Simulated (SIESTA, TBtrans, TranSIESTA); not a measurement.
# Green-function transport: point contact of two Pd(111) tips, apexes (Pd and Pd) 3.14 Å apart as built, 3 x 3 cell (relaxed at zero bias, lead layers held), part 3 of 4

The experiment to be met: low-temperature conductance histograms of Rh, Pd, Ir and Pt show a single peak, centred between 1.5 and 2.5 G0, taken as a one-atom contact (Quantum properties of atomic-sized conductors (review, 2002), arXiv cond-mat/0208239). Aim: how much does the transmission of point contact of two Pd(111) tips, apexes (Pd and Pd) 3.14 Å apart as built, 3 x 3 cell (relaxed at zero bias, lead layers held) hang on the level of theory, and what does each level cost? The current runs along the third cell vector; the first and last atoms are layers of the leads.

SIESTA 5.4.2, TBtrans 5.4.2 and TranSIESTA 5.4.2; PBE, numerical atomic orbitals (SZP), PseudoDojo norm-conserving files converted to PSML; other levels are named step by step (the session's first sound run).

So far, conductance (G₀): step 5 (T(E) at 0 V, case PBE, SZP, periodic) 0.806; step 7 (case basis SZ) 0.684. Also open channels of the lead: step 5 12.0.

In doubt: a PseudoDojo file used here is known to give poor structures and forces (steps 8, 9, 12, 13), which bears on pressures, cells, forces and phonons.

## Step 8: Self-consistent junction, 0 V, case basis DZP

This step: PBE, numerical atomic orbitals (DZP), PseudoDojo norm-conserving files converted to PSML; periodic run of the junction (SIESTA 5.4.2).

Changed here: basis DZP. A smaller basis is cheaper as a rule and a larger one more complete; the conductance shows what that is worth. The electrode was run again at this level first.

Input file DEV.fdf:

```
SystemLabel DEV
NumberOfAtoms 71
NumberOfSpecies 1
%block ChemicalSpeciesLabel
  1 46 Pd
%endblock ChemicalSpeciesLabel
LatticeConstant 1.0 Ang
%block LatticeVectors
  8.358002 0.000000 0.000000
  4.179001 7.238242 0.000000
  0.000000 0.000000 25.660125
%endblock LatticeVectors
AtomicCoordinatesFormat Ang
%block AtomicCoordinatesAndAtomicSpecies
  0.000000 0.000000 1.137380 1
  1.393000 2.412747 1.137380 1
  2.786001 4.825495 1.137380 1
  2.786001 0.000000 1.137380 1
  4.179001 2.412747 1.137380 1
  5.572001 4.825495 1.137380 1
  5.572001 0.000000 1.137380 1
  6.965002 2.412747 1.137380 1
  8.358002 4.825495 1.137380 1
  1.393000 0.804249 3.412140 1
  2.786001 3.216997 3.412140 1
  4.179001 5.629744 3.412140 1
  4.179001 0.804249 3.412140 1
  5.572001 3.216997 3.412140 1
  6.965002 5.629744 3.412140 1
  6.965002 0.804249 3.412140 1
  8.358002 3.216997 3.412140 1
  9.751003 5.629744 3.412140 1
  2.786001 1.608498 5.686900 1
  4.179001 4.021246 5.686900 1
  5.572001 6.433993 5.686900 1
  5.572001 1.608498 5.686900 1
  6.965002 4.021246 5.686900 1
  8.358002 6.433993 5.686900 1
  8.358002 1.608498 5.686900 1
  9.751003 4.021246 5.686900 1
  11.144003 6.433993 5.686900 1
  5.572778 4.818619 7.825417 1
  4.185181 2.416316 7.825009 1
  6.959435 2.416858 7.825417 1
  5.571817 3.216890 9.902964 1
  5.571840 3.216903 13.481140 1
  5.572678 4.819738 15.555106 1
  4.184088 2.415685 15.555329 1
  6.960355 2.416212 15.555106 1
  2.786001 1.608498 17.698464 1
  4.179001 4.021246 17.698464 1
  5.572001 6.433993 17.698464 1
  5.572001 1.608498 17.698464 1
  6.965002 4.021246 17.698464 1
  8.358002 6.433993 17.698464 1
  8.358002 1.608498 17.698464 1
  9.751003 4.021246 17.698464 1
  11.144003 6.433993 17.698464 1
  0.000000 0.000000 19.973224 1
  1.393000 2.412747 19.973224 1
  2.786001 4.825495 19.973224 1
  2.786001 0.000000 19.973224 1
  4.179001 2.412747 19.973224 1
  5.572001 4.825495 19.973224 1
  5.572001 0.000000 19.973224 1
  6.965002 2.412747 19.973224 1
  8.358002 4.825495 19.973224 1
  1.393000 0.804249 22.247985 1
  2.786001 3.216997 22.247985 1
  4.179001 5.629744 22.247985 1
  4.179001 0.804249 22.247985 1
  5.572001 3.216997 22.247985 1
  6.965002 5.629744 22.247985 1
  6.965002 0.804249 22.247985 1
  8.358002 3.216997 22.247985 1
  9.751003 5.629744 22.247985 1
  2.786001 1.608498 24.522745 1
  4.179001 4.021246 24.522745 1
  5.572001 6.433993 24.522745 1
  5.572001 1.608498 24.522745 1
  6.965002 4.021246 24.522745 1
  8.358002 6.433993 24.522745 1
  8.358002 1.608498 24.522745 1
  9.751003 4.021246 24.522745 1
  11.144003 6.433993 24.522745 1
%endblock AtomicCoordinatesAndAtomicSpecies
XC.Functional GGA
XC.Authors PBE
PAO.BasisSize DZP
PAO.EnergyShift 0.01 Ry
PAO.SplitNorm 0.15
Mesh.Cutoff 300 Ry
ElectronicTemperature 300 K
Spin non-polarized
MaxSCFIterations 200
SCF.MustConverge true
SCF.DM.Tolerance 0.0001
SCF.H.Tolerance 0.001 eV
SCF.Mixer.Method Pulay
SCF.Mixer.Weight 0.05
SCF.Mixer.History 10
WriteMullikenPop 1
%block kgrid.MonkhorstPack
  4 0 0 0.0
  0 4 0 0.0
  0 0 2 0.0
%endblock kgrid.MonkhorstPack
%block TS.Elecs
  Left
  Right
%endblock TS.Elecs
%block TS.Elec.Left
  HS ELEC.TSHS
  chemical-potential Left
  semi-inf-direction -A3
  electrode-position 1
  bulk false
  Eta 0.0001 eV
  Out-of-core true
  tbt.Out-of-core false
%endblock TS.Elec.Left
%block TS.Elec.Right
  HS ELEC.TSHS
  chemical-potential Right
  semi-inf-direction +A3
  electrode-position end -1
  bulk false
  Eta 0.0001 eV
  Out-of-core true
  tbt.Out-of-core false
%endblock TS.Elec.Right
%block TS.ChemPots
  Left
  Right
%endblock TS.ChemPots
%block TS.ChemPot.Left
  mu V/2
  contour.eq
    begin
      C-Left
      T-Left
    end
%endblock TS.ChemPot.Left
%block TS.Contour.C-Left
  part circle
  from -110.0 eV + V/2 to -10 kT + V/2
  points 40
  method g-legendre
%endblock TS.Contour.C-Left
%block TS.Contour.T-Left
  part tail
  from prev to inf
  points 10
  method g-fermi
%endblock TS.Contour.T-Left
%block TS.ChemPot.Right
  mu -V/2
  contour.eq
    begin
      C-Right
      T-Right
    end
%endblock TS.ChemPot.Right
%block TS.Contour.C-Right
  part circle
  from -110.0 eV - V/2 to -10 kT - V/2
  points 40
  method g-legendre
%endblock TS.Contour.C-Right
%block TS.Contour.T-Right
  part tail
  from prev to inf
  points 10
  method g-fermi
%endblock TS.Contour.T-Right
TS.Elecs.Neglect.Principal true
TS.Contours.Eq.Pole 2.5 eV
%block TS.Contours.nEq
  neq
%endblock TS.Contours.nEq
%block TS.Contour.nEq.neq
  part line
  from -|V|/2 - 5 kT to |V|/2 + 5 kT
  delta 0.02 eV
  method mid-rule
%endblock TS.Contour.nEq.neq
SaveElectrostaticPotential true
DM.UseSaveDM true
SolutionMethod diagon
TS.HS.Save true
```

Started as:

```console
$ OMP_NUM_THREADS=1 mpirun -n 8 siesta DEV.fdf > dzp.scf0.out
```

Output:

```text
[...]
initatomlists: Number of atoms, orbitals, and projectors:     71  1349  1278
siesta: k-grid: Number of k-points = 23
Attempting to read DM from file... Failed...
InitMesh: MESH = 80 x 80 x 270 = 1728000
[...]
iscf     Eharris(eV)        E_KS(eV)     FreeEng(eV)     dDmax    Ef(eV) dHmax(eV)
[...]
scf:   29  -261675.494863  -261675.494869  -261675.941998  0.000045 -5.318363  0.002185
   scf:   30  -261675.494814  -261675.494842  -261675.941999  0.000067 -5.318537  0.001446
   scf:   31  -261675.494782  -261675.494812  -261675.942000  0.000054 -5.318679  0.001176
   scf:   32  -261675.494789  -261675.494801  -261675.942000  0.000035 -5.318770  0.000287
[...]
SCF Convergence by DM+H criterion
max |DM_out - DM_in|         :     0.0000346346
max |H_out - H_in|      (eV) :     0.0002867616
SCF cycle converged after 32 iterations
siesta:         Total = -261675.494801
siesta:         Fermi =      -5.318770
dhscf: Vacuum level (max, mean) =   -0.409073   -0.629722 eV
Job completed
```

Wall time 39 min (8 MPI ranks of Arm Neoverse N1, shared host); peak memory 2.5 GiB.

The largest force on an atom between the electrode layers is 0.53 eV/Å; atoms there that the relaxation held count too.

## Step 9: Transmission at zero bias, case basis DZP

This step: PBE, numerical atomic orbitals (DZP), PseudoDojo norm-conserving files converted to PSML; Hamiltonian of the periodic cell between leads' self-energies (TBtrans 5.4.2).

Input file TBT.fdf:

```
TS.Voltage 0 eV
TBT.HS DEV.TSHS
%block TBT.k
  4 0 0 0.0
  0 4 0 0.0
  0 0 1 0.0
%endblock TBT.k
%block TBT.Contour.line
  from -1.02 eV to 1.02 eV
  delta 0.04 eV
  method mid-rule
%endblock TBT.Contour.line
TBT.T.Bulk true
TBT.DOS.Gf true
TBT.T.Eig 5
TBT.Elecs.Eta 0.0001 eV
%include DEV.fdf
```

Started as:

```console
$ OMP_NUM_THREADS=1 mpirun -n 8 tbtrans TBT.fdf > dzp.tbt0.out
```

Output:

```text
[set-up: chosen lines alone; mixer, timer, moment and ruler lines and repeats of a warning are left out throughout]
                           *  WELCOME TO TBtrans  *
reinit: Reading from file TBT.fdf
reinit: System Label: DEV
tbt: Number of transport k-points = 10
tbt: Electronic temperature (reference)             =  300.0000 K
tbt: No applied bias
tbt:           >> Electrodes <<
tbt: >> Left
tbt:   Chemical shift                               =    0.000000 eV
tbt:   Electronic temperature                       =  300.000000 K
[...]
tbt:   Electronic temperature                       =  300.000000 K
tbt:   Electrode self-energy imaginary Eta          =  0.1000E-03 eV
ts:              >> TBtrans contour <<
 Left principal cell is perfect!
 Right principal cell is perfect!
Region (17): [A]-device
  [ 28 -- 44 ]
  [ 1 -- 27 ]
  [ 28 -- 32 ]
  [ 45 -- 71 ]
  [ 32 -- 44 ]
Region (2): [TRI] device region
tbt: [memory] sum of electrode and sparse: 62.002 MB
tbt: Estimated file size of DEV.TBT.nc: 2.653 MB
[...]
Currents (ensure entire Fermi function window):
Left -> Right, V [V] / I [A]:  0.00000     V /  0.00000     A
Left -> Right, V [V] / P [W]:  0.00000     V /  0.00000     W
```

Run time: 25 min. Hardware: 8 MPI ranks; peak memory 1.4 GiB.

One spin. Transmission against energy, zero at the Fermi level:

energy (eV), transmission and a bar from the least value:
```
   -1.000       0.84 #####################
   -0.960       0.90 #######################
   -0.880       0.86 #####################
   -0.840       0.88 ######################
   -0.800       0.92 ########################
   -0.720       0.78 ###################
   -0.680       0.58 ###########
   -0.640       0.55 ##########
   -0.560       0.43 ######
   -0.520       0.32 ##
   -0.440       0.27 
   -0.400       0.28 #
   -0.360       0.30 #
   -0.280       0.43 ######
   -0.240       0.53 #########
   -0.200       0.62 #############
   -0.120       0.80 ###################
   -0.080       0.94 ########################
   -0.040       1.01 ###########################
    0.000       1.10 ##############################
    0.040       0.85 #####################
    0.080       0.77 ##################
    0.120       0.74 #################
    0.200       0.63 #############
    0.240       0.62 #############
    0.280       0.64 #############
    0.360       0.62 #############
    0.400       0.61 ############
    0.440       0.60 ############
    0.520       0.58 ###########
    0.560       0.59 ############
    0.640       0.59 ############
    0.680       0.60 ############
    0.720       0.60 ############
    0.800       0.62 #############
    0.840       0.63 #############
    0.880       0.65 ##############
    0.960       0.69 ###############
    1.000       0.72 ################
```

The conductance is 0.967 G0, 20 % over that of the case PBE, SZP, periodic. That is a thermal mean; T at the Fermi level itself gives 1.10 G0, and T(E) is not smooth near it. The largest eigenchannels at the Fermi level pass 0.66, 0.29 and 0.14 (means over the transverse mesh).

## Step 10: Self-consistent junction, 0 V, case functional LDA

This step: LDA, numerical atomic orbitals (SZP), PseudoDojo norm-conserving files converted to PSML; periodic run of the junction (SIESTA 5.4.2).

Changed here: functional LDA. The functional moves the levels of the channel against the Fermi level. The electrode was run again at this level first.

Edit DEV.fdf of step 8 so:

```diff
@@ -86,5 +86,5 @@
 %endblock AtomicCoordinatesAndAtomicSpecies
-XC.Functional GGA
-XC.Authors PBE
-PAO.BasisSize DZP
+XC.Functional LDA
+XC.Authors PW92
+PAO.BasisSize SZP
 PAO.EnergyShift 0.01 Ry
```

Started as:

```console
$ OMP_NUM_THREADS=1 mpirun -n 8 siesta DEV.fdf > lda.scf0.out
```

Output:

```text
[...]
initatomlists: Number of atoms, orbitals, and projectors:     71   923  1278
siesta: k-grid: Number of k-points = 23
Attempting to read DM from file... Failed...
InitMesh: MESH = 80 x 80 x 270 = 1728000
[...]
iscf     Eharris(eV)        E_KS(eV)     FreeEng(eV)     dDmax    Ef(eV) dHmax(eV)
[...]
scf:   23  -260621.136035  -260621.136180  -260621.604745  0.000183 -5.966107  0.013863
   scf:   24  -260621.135973  -260621.136080  -260621.604769  0.000173 -5.965815  0.006596
   scf:   25  -260621.135900  -260621.135991  -260621.604773  0.000079 -5.965619  0.004153
   scf:   26  -260621.135948  -260621.135970  -260621.604775  0.000031 -5.965552  0.000788
[...]
SCF Convergence by DM+H criterion
max |DM_out - DM_in|         :     0.0000311493
max |H_out - H_in|      (eV) :     0.0007878515
SCF cycle converged after 26 iterations
siesta:         Total = -260621.135970
siesta:         Fermi =      -5.965552
dhscf: Vacuum level (max, mean) =   -0.345871   -0.622732 eV
Job completed
```

The job ended after 13 min (8 MPI ranks; peak memory 2.1 GiB).

The largest force on an atom between the electrode layers is 1.1 eV/Å; atoms there that the relaxation held count too.

## Step 11: Transmission at zero bias, case functional LDA

This step: LDA, numerical atomic orbitals (SZP), PseudoDojo norm-conserving files converted to PSML; Hamiltonian of the periodic cell between leads' self-energies (TBtrans 5.4.2).

TBT.fdf is that of step 9.

Started as:

```console
$ OMP_NUM_THREADS=1 mpirun -n 8 tbtrans TBT.fdf > lda.tbt0.out
```

Output:

```text
[set-up: chosen lines alone; mixer, timer, moment and ruler lines and repeats of a warning are left out throughout]
                           *  WELCOME TO TBtrans  *
reinit: Reading from file TBT.fdf
reinit: System Label: DEV
tbt: Number of transport k-points = 10
tbt: Electronic temperature (reference)             =  300.0000 K
tbt: No applied bias
tbt:           >> Electrodes <<
tbt: >> Left
tbt:   Chemical shift                               =    0.000000 eV
tbt:   Electronic temperature                       =  300.000000 K
[...]
tbt:   Electronic temperature                       =  300.000000 K
tbt:   Electrode self-energy imaginary Eta          =  0.1000E-03 eV
ts:              >> TBtrans contour <<
 Left principal cell is perfect!
 Right principal cell is perfect!
Region (17): [A]-device
  [ 28 -- 44 ]
  [ 1 -- 27 ]
  [ 28 -- 32 ]
  [ 45 -- 71 ]
  [ 32 -- 44 ]
Region (2): [TRI] device region
tbt: [memory] sum of electrode and sparse: 33.445 MB
tbt: Estimated file size of DEV.TBT.nc: 1.822 MB
[...]
Currents (ensure entire Fermi function window):
Left -> Right, V [V] / I [A]:  0.00000     V /  0.00000     A
Left -> Right, V [V] / P [W]:  0.00000     V /  0.00000     W
```

Elapsed: 8.1 min, on 8 MPI ranks; peak memory 0.84 GiB.

One spin. The transmission by energy, zero at the Fermi level:

energy (eV), transmission and a bar from the least value:
```
   -1.000       0.77 ####################
   -0.920       0.89 #########################
   -0.880       0.91 ##########################
   -0.800       0.95 ###########################
   -0.760       1.01 ##############################
   -0.720       0.98 #############################
   -0.640       0.91 ##########################
   -0.600       0.98 #############################
   -0.520       0.58 #############
   -0.440       0.31 ##
   -0.360       0.26 
   -0.320       0.29 #
   -0.240       0.48 #########
   -0.160       0.63 ###############
   -0.120       0.73 ###################
   -0.040       0.96 ############################
    0.000       0.98 #############################
    0.040       0.69 #################
    0.120       0.53 ###########
    0.160       0.47 ########
    0.240       0.48 #########
    0.320       0.50 ##########
    0.360       0.50 #########
    0.440       0.49 #########
    0.520       0.48 #########
    0.600       0.48 #########
    0.640       0.48 #########
    0.720       0.50 #########
    0.800       0.51 ##########
    0.880       0.53 ###########
    0.920       0.54 ###########
    1.000       0.59 #############
```

The conductance is 0.859 G0, 6.6 % over that of the case PBE, SZP, periodic. That is a thermal mean; T at the Fermi level itself gives 0.985 G0, and T(E) is not smooth near it. The largest eigenchannels at the Fermi level pass 0.66, 0.22 and 0.11 (means over the transverse mesh).

## Step 12: Transmission at zero bias, case transverse k mesh 1×1

This step: PBE, numerical atomic orbitals (SZP), PseudoDojo norm-conserving files converted to PSML; Hamiltonian of the periodic cell between leads' self-energies (TBtrans 5.4.2).

Changed here: transverse k mesh 1×1. Tunnelling and scattering vary across the zone, so the transverse mesh is tested.

Edit TBT.fdf of step 11 so:

```diff
@@ -3,4 +3,4 @@
 %block TBT.k
-  4 0 0 0.0
-  0 4 0 0.0
+  1 0 0 0.0
+  0 1 0 0.0
   0 0 1 0.0
```

Started as:

```console
$ OMP_NUM_THREADS=1 mpirun -n 8 tbtrans TBT.fdf > gamma.tbt0.out
```

Output:

```text
[set-up: chosen lines alone; mixer, timer, moment and ruler lines and repeats of a warning are left out throughout]
                           *  WELCOME TO TBtrans  *
reinit: Reading from file TBT.fdf
reinit: System Label: DEV
tbt: Number of transport k-points = 1
tbt: Electronic temperature (reference)             =  300.0000 K
tbt: No applied bias
tbt:           >> Electrodes <<
tbt: >> Left
tbt:   Chemical shift                               =    0.000000 eV
tbt:   Electronic temperature                       =  300.000000 K
[...]
tbt:   Electronic temperature                       =  300.000000 K
tbt:   Electrode self-energy imaginary Eta          =  0.1000E-03 eV
ts:              >> TBtrans contour <<
 Left principal cell is perfect!
 Right principal cell is perfect!
Region (17): [A]-device
  [ 28 -- 44 ]
  [ 1 -- 27 ]
  [ 28 -- 32 ]
  [ 45 -- 71 ]
  [ 32 -- 44 ]
Region (2): [TRI] device region
tbt: [memory] sum of electrode and sparse: 33.654 MB
tbt: Estimated file size of DEV.TBT.nc: 195.805 kB
[...]
Currents (ensure entire Fermi function window):
Left -> Right, V [V] / I [A]:  0.00000     V /  0.00000     A
Left -> Right, V [V] / P [W]:  0.00000     V /  0.00000     W
```

It took 52 s on 8 MPI ranks; peak memory 0.85 GiB.

One spin. Table of transmission by energy, zero at the Fermi level:

```
energy (eV)  transmission
     -1.000         0.587
     -0.960         0.738
     -0.880         0.993
     -0.840         0.994
     -0.800         0.944
     -0.720         0.647
     -0.680         0.452
     -0.640         0.351
     -0.560          1.73
     -0.520         0.812
     -0.440         0.349
     -0.400         0.291
     -0.360         0.301
     -0.280         0.229
     -0.240         0.238
     -0.200         0.243
     -0.120         0.242
     -0.080         0.266
     -0.040         0.335
      0.000         0.482
      0.040         0.612
      0.080         0.718
      0.120         0.665
      0.200         0.333
      0.240         0.295
      0.280         0.290
      0.360         0.314
      0.400         0.334
      0.440         0.356
      0.520         0.404
      0.560         0.430
      0.640         0.485
      0.680         0.514
      0.720         0.543
      0.800         0.604
      0.840         0.635
      0.880         0.667
      0.960         0.730
      1.000         0.762
```

The conductance is 0.475 G0, 0.59 times that of the case PBE, SZP, periodic. The largest eigenchannels at the Fermi level pass 0.17, 0.17 and 0.15.

## Step 13: Self-consistent junction, 0 V

This step: PBE, numerical atomic orbitals (SZP), PseudoDojo norm-conserving files converted to PSML; open system by non-equilibrium Green functions (TranSIESTA 5.4.2).

Changed here: open boundaries. A periodic run needs no contour and no self-energies in its cycle; at zero bias it agrees with the open one where the leads screen well.

Edit DEV.fdf of step 10 so:

```diff
@@ -86,4 +86,4 @@
 %endblock AtomicCoordinatesAndAtomicSpecies
-XC.Functional LDA
-XC.Authors PW92
+XC.Functional GGA
+XC.Authors PBE
 PAO.BasisSize SZP
@@ -96,4 +96,6 @@
 SCF.MustConverge true
-SCF.DM.Tolerance 0.0001
-SCF.H.Tolerance 0.001 eV
+SCF.DM.Tolerance 0.002
+SCF.H.Tolerance 0.03 eV
+TS.SCF.DM.Tolerance 0.0001
+TS.SCF.H.Tolerance 2.205e-04 Ry
 SCF.Mixer.Method Pulay
@@ -188,3 +190,5 @@
 DM.UseSaveDM true
-SolutionMethod diagon
-TS.HS.Save true
+SolutionMethod transiesta
+TS.Voltage 0 eV
+TS.SCF.dQ.Converge false
+TS.Contours.nEq.Eta 0.005 eV
```

Started as:

```console
$ OMP_NUM_THREADS=1 mpirun -n 8 siesta DEV.fdf > open.scf0.out
```

Output:

```text
[...]
initatomlists: Number of atoms, orbitals, and projectors:     71   923  1278
siesta: k-grid: Number of k-points = 23
ts: Voltage                                         =    0.0000 Volts
Attempting to read DM, EDM from TSDE file... Failed...
Attempting to read DM from file... Failed...
InitMesh: MESH = 80 x 80 x 270 = 1728000
[...]
iscf     Eharris(eV)        E_KS(eV)     FreeEng(eV)     dDmax    Ef(eV) dHmax(eV)
[...]
ts-scf:   10  -261646.137942  -261656.694106  -261656.694106  0.022502 -6.415757  0.492298
ts-q:   303.007   483.692     1.549   483.212     2.142 -0.197E+01
ts-scf:   11  -261652.917588  -261654.891805  -261654.891805  0.003488 -6.415757  0.341101
ts-q:   303.068   483.739     1.551   483.240     2.139 -0.184E+01
ts-scf:   12  -261656.625068  -261655.717125  -261655.717125  0.003540 -6.415757  0.206253
ts-q:   303.291   483.896     1.556   483.383     2.130 -0.132E+01
ts-scf:   13  -261662.741585  -261659.062751  -261659.062751  0.009763 -6.415757  0.137905
[...]
Total charge                  [Q]  :   1277.18612
Excess charge                [dQ]  : -8.13880E-01
siesta:         Total = -261647.398149
siesta:         Fermi =      -6.415757
dhscf: Vacuum level (max, mean) =   -0.886132   -1.065709 eV
Job completed
```

It took 26 min on 8 MPI ranks; peak memory 2.5 GiB.

The run finished with changed settings (negf = true); it serves as a test.

The cycle met its tolerances with 0.81 electrons missing, so this case is not a sound solution and its transmission is not used. The charge balance is the check that shows it.

(Part 3 of 4 ends here.)

[Logs are printed without paths, hosts, clocks, repeated set-up lines and the standing remarks that a program may print on its own settings, such as how far it seeks lower states.]

[Hosts, paths, dates, database ids (printed as entryN), source tags and the programs' standing remarks are cut or masked in the printed files.]

[The hand estimate by Mott's formula is printed only where it lies within 25 % of the full integral.]
